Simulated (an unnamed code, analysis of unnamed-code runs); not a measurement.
# Charge state +1 of V_S (site 2) in SrAl2S4 (Cccm), part 2 of 2

Wanted: the geometry of V_S (site 2) at charge +1 in SrAl2S4 (Cccm), and the states that it brings. We take a cell of 56 host atoms with 1 S taken out.

unnamed code; plane-wave PAW DFT, PBEsol; relaxation and single points of a defect supercell at fixed charge in a uniform background.

So far: Set-up; Relaxation, PBEsol.

## 3. Single point on the relaxed structure

Level of this step: plane-wave PAW DFT, PBEsol; single point of a charged defect supercell on the structure relaxed with PBEsol (unnamed code).

This run also reports how far each state near the gap is spread, and the spin density at the nuclei.

Input file qp1_M1.point/input.yaml:

```yaml
crystal:
  checkpoint: "../qp1_M1.relax_smeared.run"
  host: checkpoint
total_charge: 1
basis:
  ecutwfc: 420
  xc_grid: 2
hamiltonian:
  xc: pbesol
kpoints:
  mp_grid: { grid: [1, 1, 1] }
magnetization:
  spin_polarized: true
  initial_magnetization: 1
  spin_locking: { lock_magnetization: hard }
scf:
  occupations: { method: fermi_dirac, width: 0.01 }
  max_iter: 60
output:
  forces: true
  eigenvalues: true
  charged_corrections:
    epsilon: [5.15, 4.65, 4.64]
    static_epsilon: [9.32, 8.46, 7.92]
    defect_position: [0.417431, 0.417431, 0.832569]
  eigenstates: { localisation: true }
  populations: true
  efg: {}
  band_densities: [{ bands: [v1, v1] }, { bands: [c1, c1] }]
  write_density: true
  write_potential: true
  volumetric_format: npy
checkpoint:
  read: "../qp1_M1.relax_smeared.run"
  write: "../qp1_M1.point.run"
  compress: false
  write_wavefunctions: false
  write_every: 100000
```

The run is started by

```bash
> dft run input.yaml --threads 4 --pin off --max-ram 7536MiB --backend cpu --events-out ev --progress --plain --runs-dir out
```

Numbers of over 12 decimals in the logs are rounded to 6 here.

The program printed:

```text
[...]
crystal.checkpoint: the structure is that of <dir>, a `relax` run, at its step 6: its result, under pbesol at a charge of 1 e; 55 atoms read, 0 with a starting moment; crystal.structure_sha256 for this input is
Sr: output.efg is read without spin–orbit coupling, which moves field gradients at and beside such atoms by some per cent and up to a factor of two; PAW files take it under magnetization.noncollinear and magnetization.spin_orbit
[...]
Crystal: 55 atoms, lattice volume = 1277.713 Å³
Basis set: ecut = 420 eV, 24919 PW (Γ), exchange–correlation on 200×162×160 points (8 copies of the dense FFT grid, shifted against one another)
Bands: 212, of which v1, the nominal top of the filled ones, is band 157 counted from 1 (156 counted from 0)
Symmetry: 1 space group operations
[...]
k-points: 1
[...]
Starting moments: Σ|m| = 1 μB on 55 of 55 sites; this step starts from the density that it was given
[...]
SCF iter   1: F=—  HF=-63846.674342 eV  |F-HF|=—  |Δ(HF+E_count)|=         —  Δρ=4.00e-7 (↑3.73e-7 ↓4.00e-7)  dr2=1.01e-8  dr2_m=2.62e-10  M=1.000 μB ∫|m|=1.051 μB  β_m=0.30  ethr=1.02e-11  ⟨swp⟩=5.5  Hψ=1046  notcnv=0
[...]
SCF iter   2: F=-63846.674342 eV  HF=-63846.674342 eV  |F-HF|=3.87e-9  |Δ(HF+E_count)|=   2.23e-9  Δρ=3.00e-7 (↑2.87e-7 ↓3.00e-7)  dr2=5.86e-9  dr2_m=1.59e-10  M=1.000 μB ∫|m|=1.051 μB  ethr=3.24e-12  ⟨swp⟩=6.5  Hψ=1916  notcnv=0
SCF 1 converged in 2 iterations: F = -63846.674342 eV  dr2 = 5.86e-9
[...]
SCF converged after 2 iterations
Magnetization: 1.0000 μB (157.0000 up, 156.0000 down)
Absolute magnetization: 1.0538 μB (∫|ρ↑−ρ↓|, with the PAW one-centre terms)
[...]
Per-site moments (μB) at R_I (Å): [(0.000945564, 1.258042), (0.000528377, 1.251104), (0.000946216, 1.257938), [... 52 left out ...]
Free energy (F): -63846.674342 eV
[...]
Internal energy: -63846.674342 eV  (E = F + TS)
E sigma→0 (E₀):  -63846.674342 eV
Fermi energy:    5.548386 (↑ 6.303791, ↓ 5.169068) eV
[...]
--- Forces (eV/Å), atoms counted from 1 ---
  atom   1  Sr    -0.00031518    -0.00010752    -0.00005123
  atom   2  Sr     0.00022426     0.00045782     0.00023718
  [... 3 atoms left out ...]
  atom   6  Sr    -0.00021278    -0.00014092    -0.00026649
  [... 1 atom left out ...]
  atom   8  Sr     0.00014836     0.00156143    -0.00033435
  [... 3 atoms left out ...]
  atom  12  Al    -0.00011152    -0.00007955     0.00135773
  [... 1 atom left out ...]
  atom  14  Al    -0.00060323     0.00009996     0.00050038
  [... 3 atoms left out ...]
  atom  18  Al    -0.00008599    -0.00029302    -0.00171535
  [... 9 atoms left out ...]
  atom  28  S     -0.00000222     0.00030120     0.00062289
  [... 1 atom left out ...]
  atom  30  S      0.00069499    -0.00008909     0.00042680
  [... 17 atoms left out ...]
  atom  48  S      0.00005663    -0.00064882    -0.00029640
  atom  49  S      0.00027113     0.00029129     0.00010525
  [... 2 atoms left out ...]
  atom  52  S     -0.00043291    -0.00001673     0.00022088
  [... 3 atoms left out ...]
  max |Σ_I F_I| component: 1.47e-5 eV/Å
--- PAW observables at the nuclei: V_zz in 10²¹ V/m², potentials from the cell's mean, atoms counted from 1 ---
  [... 10 lines on atoms farther from the defect left out ...]
  atom   6  Sr V_zz =    +4.898219   η = 0.6321   by run symmetry: allowed
            electrostatic potential = -5505.948537 V   contact ρ = 400380.580653 e/Å³   contact ρ_s (e/Å³): all electrons +0.027186, valence +0.027089
  [... 2 lines on atoms farther from the defect left out ...]
  atom   8  Sr V_zz =    +4.901400   η = 0.6318   by run symmetry: allowed
[...]
atom  12  Al V_zz =    +3.822552   η = 0.5099   by run symmetry: allowed
[...]
atom  14  Al V_zz =    +3.828621   η = 0.5094   by run symmetry: allowed
[...]
atom  18  Al V_zz =    -1.261840   η = 0.3113   by run symmetry: allowed
[...]
atom  28  S  V_zz =    +5.365009   η = 0.9757   by run symmetry: allowed
[...]
atom  30  S  V_zz =    +5.361960   η = 0.9763   by run symmetry: allowed
[...]
atom  48  S  V_zz =    -7.331536   η = 0.3747   by run symmetry: allowed
[...]
atom  49  S  V_zz =    -5.345848   η = 0.4906   by run symmetry: allowed
[...]
atom  52  S  V_zz =    -5.347283   η = 0.4910   by run symmetry: allowed
[...]
F Makov-Payne    = n/a  (the rows are of the electrons' constant alone; dft place-levels tells what screens the charge)
[...]
--- Band table (eV) ---
[...]
--- Löwdin populations: 55 sites ---
  site symbol       q [e]    m [muB]
     0     Sr      8.3099     0.0024
     1     Sr      8.3069     0.0042
  [... 3 atoms left out ...]
     5     Sr      8.3049     0.0072
  [... 1 atom left out ...]
     7     Sr      8.3049     0.0072
  [... 3 atoms left out ...]
    11     Al      2.5470     0.3217
  [... 1 atom left out ...]
    13     Al      2.5468     0.3212
  [... 3 atoms left out ...]
    17     Al      2.4421     0.0001
  [... 9 atoms left out ...]
    27      S      6.5318     0.0242
  [... 1 atom left out ...]
    29      S      6.5317     0.0242
  [... 17 atoms left out ...]
    47      S      6.4774     0.1600
    48      S      6.5778     0.0020
  [... 2 atoms left out ...]
    51      S      6.5778     0.0020
  [... 3 atoms left out ...]
  spilling = 0.012345 (of n_electrons = 313.000000)
--- Band densities, each state counted as filled ---
  window                                       electrons  max residual (eV)  cut levels
  bands: [v1, v1]                    1.000000 + 1.000000             3.0e-5           0
  bands: [c1, c1]                    1.000000 + 1.000000             1.5e-5           0
```

Run time: 9.5 s. Hardware: 4 threads of Intel Xeon 6975P-C (Granite Rapids), shared host; peak memory 1.9 GiB; 34 s of CPU time.

States next to the filling edge at the first k-point, on the run's own zero (eigenstates.tsv). The participation number counts the atoms that a state is spread over, of 55; bands count from 0.

```csv
spin,band,energy (eV),occupation,participation,largest share on,share
down,150,4.011,1.00,36.2,S41,0.04
down,151,4.030,1.00,15.7,S54,0.11
down,152,4.131,1.00,26.8,S47,0.09
down,153,4.173,1.00,18.6,S53,0.11
down,154,4.268,1.00,18.9,S47,0.07
down,155,4.321,1.00,18.8,S36,0.07
down,156,6.017,0.00,6.2,Al12,0.26
down,157,8.013,0.00,9.3,Al12,0.21
down,158,8.155,0.00,40.5,Sr6,0.05
down,159,8.258,0.00,50.0,Al9,0.03
down,160,8.330,0.00,47.4,Sr5,0.03
up,151,4.006,1.00,35.9,S41,0.04
up,152,4.127,1.00,26.1,S47,0.10
up,153,4.167,1.00,18.8,S53,0.12
up,154,4.266,1.00,18.9,S47,0.07
up,155,4.320,1.00,18.8,S36,0.07
up,156,5.080,1.00,6.2,Al12,0.25
up,157,7.528,0.00,6.6,Al12,0.26
up,158,8.144,0.00,40.7,Sr6,0.05
up,159,8.228,0.00,49.8,Sr6,0.03
up,160,8.319,0.00,48.3,Sr6,0.03
up,161,8.391,0.00,32.1,Al12,0.07
```

Under PBEsol at the zone centre alone, the highest filled state is spin up, spread over 6 of 55 atoms, and the lowest empty one, 0.94 eV above it, is spin down, spread over 6 of 55 atoms.

Valence electrons by atom (Löwdin), nearest atoms first, with the excess over far atoms of the same element, which can also hold differences between inequivalent host sites (the log counts sites from 0):

```csv
atom,distance from the centre (Å),electrons,excess
Al12,2.38,2.547,0.099
Al14,2.39,2.547,0.099
Sr8,3.24,8.305,-0.005
Sr6,3.26,8.305,-0.005
S52,3.41,6.578,0.012
S49,3.42,6.578,0.012
S48,3.55,6.477,-0.089
S28,3.67,6.532,-0.034
```

The largest moments in the atoms' spheres: S48 0.10, Al12 0.05, Al14 0.05, S28 0.02, S30 0.02, S31 0.01 μB.

Isotropic hyperfine couplings from the contact spin densities (Fermi contact term with core polarisation, no dipolar part), the largest:

```csv
atom,isotope,distance from the centre (Å),contact spin density (e/Å³),A (MHz)
Al12,27Al,2.38,1.03,177.1
Al14,27Al,2.39,1.02,176.5
S48,33S,3.55,0.181,9.2
S45,33S,6.82,0.155,7.9
S29,33S,6.99,0.121,6.1
S27,33S,6.98,0.121,6.1
Al16,27Al,5.74,0.0354,6.1
Al10,27Al,5.76,0.0354,6.1
S31,33S,3.88,0.113,5.7
S25,33S,3.88,0.113,5.7
```

Spin density in the ac plane at fractional y = 0.417, through the centre, with atoms of Sr and Al and S within 0.45 Å of it.

Values in e/Å³, 13 rows by 16 columns, each cell a mean:
```
0.000 0.000 0.000 0.000 0.001 0.004 0.007 0.006 0.001 0.000 0.000 0.000 0.000 0.000 0.000 0.000
0.000 0.000 0.000 0.000 0.001 0.005 0.016 0.024 0.011 0.001 0.000 0.000 0.000 0.000 0.000 0.000
0.000 0.000 0.000 0.000 0.001 0.003 0.015 0.045 0.043 0.008 0.000 0.000 0.000 0.000 0.000 0.000
0.000 0.000 0.000 0.000 0.000 0.001 0.006 0.036 0.081 0.026 0.000 0.000 0.000 0.000 0.000 0.000
0.000 0.000 0.000 0.000 0.000 0.000 0.001 0.009 0.042 0.016 0.001 0.001 0.000 0.000 0.000 0.000
0.000 0.000 0.000 0.000 0.000 0.000 0.000 0.000 0.004 0.004 0.002 0.003 0.000 0.000 0.000 0.000
0.000 0.000 0.000 0.000 0.000 0.000 0.000 0.000 0.000 0.001 0.001 0.001 0.000 0.000 0.000 0.000
0.000 0.000 0.000 0.000 0.000 0.000 0.000 0.000 0.000 0.001 0.000 0.000 0.000 0.000 0.000 0.000
0.000 0.000 0.000 0.000 0.000 0.000 0.000 0.000 0.000 0.000 0.000 0.000 0.000 0.000 0.000 0.000
0.000 0.000 0.000 0.000 0.000 0.000 0.000 0.000 0.000 0.000 0.000 0.000 0.000 0.000 0.000 0.000
0.000 0.000 0.000 0.000 0.000 0.000 0.000 0.000 0.000 0.000 0.000 0.000 0.000 0.000 0.000 0.000
0.000 0.000 0.000 0.000 0.000 0.000 0.000 0.000 0.000 0.000 0.000 0.000 0.000 0.000 0.000 0.000
0.000 0.000 0.000 0.000 0.000 0.001 0.001 0.000 0.000 0.000 0.000 0.000 0.000 0.000 0.000 0.000
```
Columns run along a (14.7 Å), rows up along c (11.9 Å). Atoms in or near the plane, at fractional coordinates: Sr at (0.88, 0.12), Sr at (0.88, 0.62), Al at (0.62, 0.12), Al at (0.62, 0.61), Al at (0.13, 0.13), Al at (0.13, 0.63), S at (0.92, 0.33), S at (0.92, 0.83), S at (0.42, 0.33).

Electrostatic potential energy in the ac plane at fractional y = 0.417, through the centre, with atoms of Sr and Al and S within 0.45 Å of it. With pseudopotentials it is smooth inside the atoms' cores, unlike the true potential.

Ten even steps from '0' (-32 eV) to '9' (10 eV), each cell a mean:
```
99753579999999999999999877899999999999999
99963258999999999999999876789999998668999
99997667999999999999999987789999997201489
99999988999999999999999999999999998402127
89999999999999999999999999999999999831104
78889999999999999999988999999988888986324
76567899999999999999877678999987545789888
86444589999999999999875445799987300157999
98545458999999999999985465578998510004799
99864446899999999999997556557899851001689
99887667899999999999999865446899987534689
98877888999999999999999887777899999877789
99743589999999999999999877889999999999999
99863358999998767999999875689999998768999
99998668999998400269999987789999997201489
99999989999999601115999999999999998401127
89999999999999961101799999999999999831103
78889999999999997423688999999988888986324
76567899999999999988776678999987545789887
86444589999999999999864456899986200158999
98545458999999999999975565579998500005899
99864446899999999999997555468999751001689
99987667899999999999999865568999987424689
99877888999999999999999888788999999877789
```
Columns run along a (14.7 Å; values clipped at the 3rd and 97th percentile), rows up along c (11.9 Å). Atoms in or near the plane, at fractional coordinates: Sr at (0.88, 0.12), Sr at (0.88, 0.62), Al at (0.62, 0.12), Al at (0.62, 0.61), Al at (0.13, 0.13), Al at (0.13, 0.63), S at (0.92, 0.33), S at (0.92, 0.83), S at (0.42, 0.33).

Valence density in the ac plane at fractional y = 0.417, through the centre, with atoms of Sr and Al and S within 0.45 Å of it. It is the smooth field of the valence electrons, not physical close to the nuclei.

Values in e/Å³, 13 rows by 16 columns, each cell a mean:
```
0.2 0.8 0.7 0.1 0.0 0.0 0.0 0.0 0.1 0.5 0.4 0.1 0.1 0.3 0.3 0.1
0.1 0.3 0.6 0.2 0.0 0.0 0.0 0.0 0.0 0.2 0.4 0.1 0.1 0.6 0.9 0.5
0.3 0.1 0.1 0.1 0.0 0.0 0.0 0.1 0.1 0.1 0.1 0.1 0.1 0.2 0.8 0.9
0.4 0.2 0.1 0.0 0.0 0.0 0.0 0.0 0.1 0.1 0.1 0.1 0.4 0.7 0.3 0.5
0.2 0.1 0.2 0.1 0.0 0.0 0.0 0.0 0.1 0.1 0.2 0.1 0.5 2.4 1.1 0.1
0.2 0.3 0.2 0.1 0.0 0.0 0.0 0.0 0.1 0.2 0.1 0.1 0.1 0.8 1.2 0.2
0.2 0.7 0.4 0.1 0.1 0.1 0.1 0.0 0.1 0.5 0.3 0.1 0.1 0.1 0.2 0.1
0.1 0.6 0.7 0.2 0.1 0.5 0.7 0.2 0.1 0.4 0.5 0.1 0.1 0.5 0.7 0.2
0.1 0.1 0.3 0.2 0.1 0.4 0.8 0.8 0.1 0.1 0.2 0.1 0.1 0.4 0.8 0.8
0.4 0.1 0.1 0.0 0.0 0.1 0.5 0.9 0.4 0.1 0.1 0.1 0.2 0.2 0.5 0.9
0.3 0.1 0.2 0.1 0.0 0.0 0.0 0.2 0.3 0.1 0.1 0.1 0.7 1.7 0.4 0.2
0.1 0.1 0.2 0.1 0.0 0.0 0.0 0.0 0.1 0.1 0.2 0.1 0.3 1.9 1.5 0.1
0.2 0.4 0.2 0.1 0.0 0.0 0.0 0.0 0.1 0.3 0.2 0.1 0.1 0.2 0.5 0.1
```
Columns run along a (14.7 Å), rows up along c (11.9 Å). Atoms in or near the plane, at fractional coordinates: Sr at (0.88, 0.12), Sr at (0.88, 0.62), Al at (0.62, 0.12), Al at (0.62, 0.61), Al at (0.13, 0.13), Al at (0.13, 0.63), S at (0.92, 0.33), S at (0.92, 0.83), S at (0.42, 0.33).

From the caveats of place-levels on the PBEsol run of this state at the zone centre alone, each cut to its opening words:

- charge +1 (1 μB): its only k-point is the zone centre, where a defect's energies can be off by tenths of an eV or more
- charge +1 (1 μB): its displacements don't fall off away from the defect: farther atoms stand 0.029 Å off the host's places
- charge +1 (1 μB): flagged: stability check not made

## 4. Results

```
charge                                                                 : +1
total moment                                                           : 1.00 μB, locked in the input
energy gained in the first finished relaxation of this state as set up : 1.65 eV, from the randomly displaced start
largest displacement from the ideal sites                              : 0.15 Å
atoms nearest to the centre                                            : Al 2.38, Al 2.39, Sr 3.24, Sr 3.26, S 3.41, S 3.42 Å
highest filled state at the first k-point                              : spin up, spread over 6 of 55 atoms
lowest empty state at the first k-point                                : 0.94 eV above it, spin down, spread over 6 of 55 atoms
largest contact hyperfine coupling                                     : 177 MHz (27Al, Al12)
```

At charge +1 the cell relaxes by 1.65 eV from its start (a figure that depends in part on that start) in its first finished relaxation; after the last one (PBEsol) atoms stand up to 0.15 Å from the ideal sites; at the first k-point the highest filled state is spread over 6 of 55 atoms and the lowest empty one lies 0.94 eV above it. place-levels (PBEsol) holds charge +1 at 1 μB. The energy fell by 1.651 eV from the randomly displaced start; against the sites as typed, Al14 ends farthest off, by 0.15 Å, once the mean shift is taken out. Against a neutral run at the same places, place-levels reads the difference in charge as narrow (1.26 Å where it is widest against the cell, wide from 1.60 Å); the carrier so read can be that of either run. Limits: sampling at the zone centre alone can move energies of charged and open-shell states by tenths of an eV or more in cells of this size; PBEsol makes the gap too small and tends to spread out bound carriers.

[Logs are printed without paths, hosts, clocks, repeated set-up lines and the standing remarks that a program may print on its own settings, such as how far it seeks lower states.]

[Hosts, paths, dates, database ids (printed as entryN), source tags and the programs' standing remarks are cut or masked in the printed files.]

[A defect's name tells the site on which it was built; relaxed atoms can leave that site.]

[For some hosts the program warned that the k-mesh of the response run may be too coarse for force constants and the static dielectric constant; such warnings are not shown here.]
